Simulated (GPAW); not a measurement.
Consider Cu2GeS3 (Cc).

```xyz
12
Lattice="3.2089 -5.6015 0.0000 3.2089 5.6015 0.0000 -2.1043 0.0000 6.0862" Properties=species:S:1:pos:R:3 pbc="T T T"
Ge    3.2847   -0.9795    2.3079
Ge    2.2326    0.9795    5.3510
Cu    3.2267    2.7789    2.1925
Cu   -0.0158    0.9522    2.1912
Cu    2.1745   -2.7789    5.2356
Cu   -1.0680   -0.9522    5.2343
S     2.1427    0.9216    3.0038
S     1.0906   -0.9216    6.0470
S     1.1381   -4.6556    5.9936
S     2.1903    4.6556    2.9504
S     1.1149    2.7686    6.0084
S     2.1671   -2.7686    2.9653
```

Absorber: atom 4, with 3 S at 2.28 Å and 1 S at 2.31 Å (tetrahedral, site symmetry 1). Method: GPAW, LDA, excited-electron core hole (neutral cell), 12-atom cell with 6.4 Å between holes, 3×3×3 k points, dipole transitions, Gaussian full width 1.55 eV up to 4 eV, rising linearly to 3.5 eV at 25 eV.

Where do the maxima of the Cu K edge fall?

Main maxima up to 29 eV above the zero (height): 5.0 eV (1.46), 8.8 eV (1.01), 11.8 eV (1.13) and 16.8 eV (1.17). A K edge sees empty p states on the absorber. The total-energy difference is 8991.71 eV. One term is added: -29.79 eV, since the hole is spin-paired here and a spin-polarised one costs that much less in the free atom (computed apart). The photon energy is then 8961.92 eV. The tabulated edge of the element is 8979 eV. The functional leaves an error in such absolute values: in the free atom LDA prices this hole 18.3 eV below PBE (computed apart), and PBE is itself good to a few eV.

The Cu K spectrum (energy from the lowest empty level; intensity scaled to a mean of 1 over the first 20 eV; polarised curves are means over the symmetry-equivalent atoms):

| E (eV) | isotropic | ε ∥ x | ε ∥ y | ε ∥ z |
| --- | --- | --- | --- | --- |
| -2.00 | 0.00 | 0.00 | 0.00 | 0.00 |
| -1.25 | 0.00 | 0.01 | 0.00 | 0.00 |
| -0.50 | 0.03 | 0.06 | 0.02 | 0.02 |
| 0.25 | 0.11 | 0.16 | 0.09 | 0.09 |
| 1.00 | 0.24 | 0.31 | 0.20 | 0.22 |
| 1.75 | 0.39 | 0.45 | 0.31 | 0.40 |
| 2.50 | 0.53 | 0.59 | 0.47 | 0.52 |
| 3.25 | 0.80 | 0.87 | 0.81 | 0.73 |
| 4.00 | 1.22 | 1.33 | 1.21 | 1.11 |
| 4.75 | 1.45 | 1.48 | 1.45 | 1.42 |
| 5.50 | 1.40 | 1.32 | 1.43 | 1.44 |
| 6.25 | 1.18 | 1.14 | 1.14 | 1.27 |
| 7.00 | 0.99 | 1.02 | 0.89 | 1.05 |
| 7.75 | 0.95 | 1.00 | 0.91 | 0.95 |
| 8.50 | 1.00 | 1.01 | 1.02 | 0.97 |
| 9.25 | 0.99 | 0.96 | 1.05 | 0.98 |
| 10.00 | 0.96 | 0.89 | 1.02 | 0.97 |
| 10.75 | 1.03 | 0.97 | 1.06 | 1.06 |
| 11.50 | 1.12 | 1.10 | 1.12 | 1.14 |
| 12.25 | 1.11 | 1.13 | 1.11 | 1.09 |
| 13.00 | 1.05 | 1.05 | 1.06 | 1.03 |
| 13.75 | 1.05 | 1.04 | 1.05 | 1.05 |
| 14.50 | 1.10 | 1.10 | 1.09 | 1.10 |
| 15.25 | 1.14 | 1.17 | 1.13 | 1.12 |
| 16.00 | 1.16 | 1.20 | 1.15 | 1.14 |
| 16.75 | 1.17 | 1.20 | 1.16 | 1.16 |
| 17.50 | 1.17 | 1.17 | 1.18 | 1.16 |
| 18.25 | 1.16 | 1.14 | 1.17 | 1.17 |
| 19.00 | 1.16 | 1.12 | 1.15 | 1.19 |
| 19.75 | 1.14 | 1.12 | 1.13 | 1.17 |
| 20.50 | 1.10 | 1.10 | 1.10 | 1.10 |
| 21.25 | 1.05 | 1.06 | 1.06 | 1.03 |
| 22.00 | 1.01 | 1.02 | 1.01 | 0.99 |
| 22.75 | 0.98 | 0.99 | 0.97 | 0.98 |
| 23.50 | 0.97 | 0.98 | 0.95 | 0.98 |
| 24.25 | 0.96 | 0.97 | 0.95 | 0.97 |
| 25.00 | 0.96 | 0.97 | 0.96 | 0.96 |
| 25.75 | 0.97 | 0.98 | 0.97 | 0.96 |
| 26.50 | 0.98 | 0.99 | 0.99 | 0.96 |
| 27.25 | 1.00 | 1.00 | 1.02 | 0.98 |
| 28.00 | 1.05 | 1.04 | 1.07 | 1.03 |
| 28.75 | 1.12 | 1.08 | 1.14 | 1.12 |
| 29.50 | 1.19 | 1.14 | 1.22 | 1.22 |

The script folds with a Gaussian, whereas the core hole's own line is a Lorentzian, so the onset is too steep and the first peak too high. The unit cell's mesh shows no gap over 0.35 eV. That is right for a metallic compound; for a small-gap or correlated insulator it would be the fault of the functional or of the assumed magnetic order, and the hole would be screened too well. The crystal has 2 inequivalent Cu sites and not all are shown here, while a measurement adds them all. The holes are only 6.4 Å apart, so the shape is probably not converged with cell size; no larger cell was run here. The mesh is coarse (0.39 Å⁻¹ between points), so small maxima may be mesh ripples. The structure is a computed Materials Project entry and may be a hypothetical form.

What the underlying runs cost (GPAW, LDA, Cu2GeS3, 12 atoms, k-mesh 3×3×3, cutoff 430 eV), all on 4 MPI ranks of AMD EPYC 9R45 (Zen 5), shared host:

| run | spectrum's k-mesh | empty bands | core hole | wall time |
| --- | --- | --- | --- | --- |
| SCF | – | – | – | 14 s |
| core-level spectrum | 3×3×3 | 133 | XCH | 33 s |

[Banner, clock and machine lines of the logs are left out without a mark of their own.]

[Logs are printed without paths, hosts, clocks, repeated set-up lines and the standing remarks that a program may print on its own settings, such as how far it seeks lower states.]

[Hosts, paths, dates, database ids (printed as entryN), source tags and the programs' standing remarks are cut or masked in the printed files.]

[Lists of maxima count a maximum above −3 eV only where it reaches 4 % of the highest in the window and stands out from its surroundings by 2 % of it (1.5 % where it reaches 55 %); shoulders and weaker maxima are passed over, and of the rest the first, up to two pre-edge ones and the few strongest are named.]
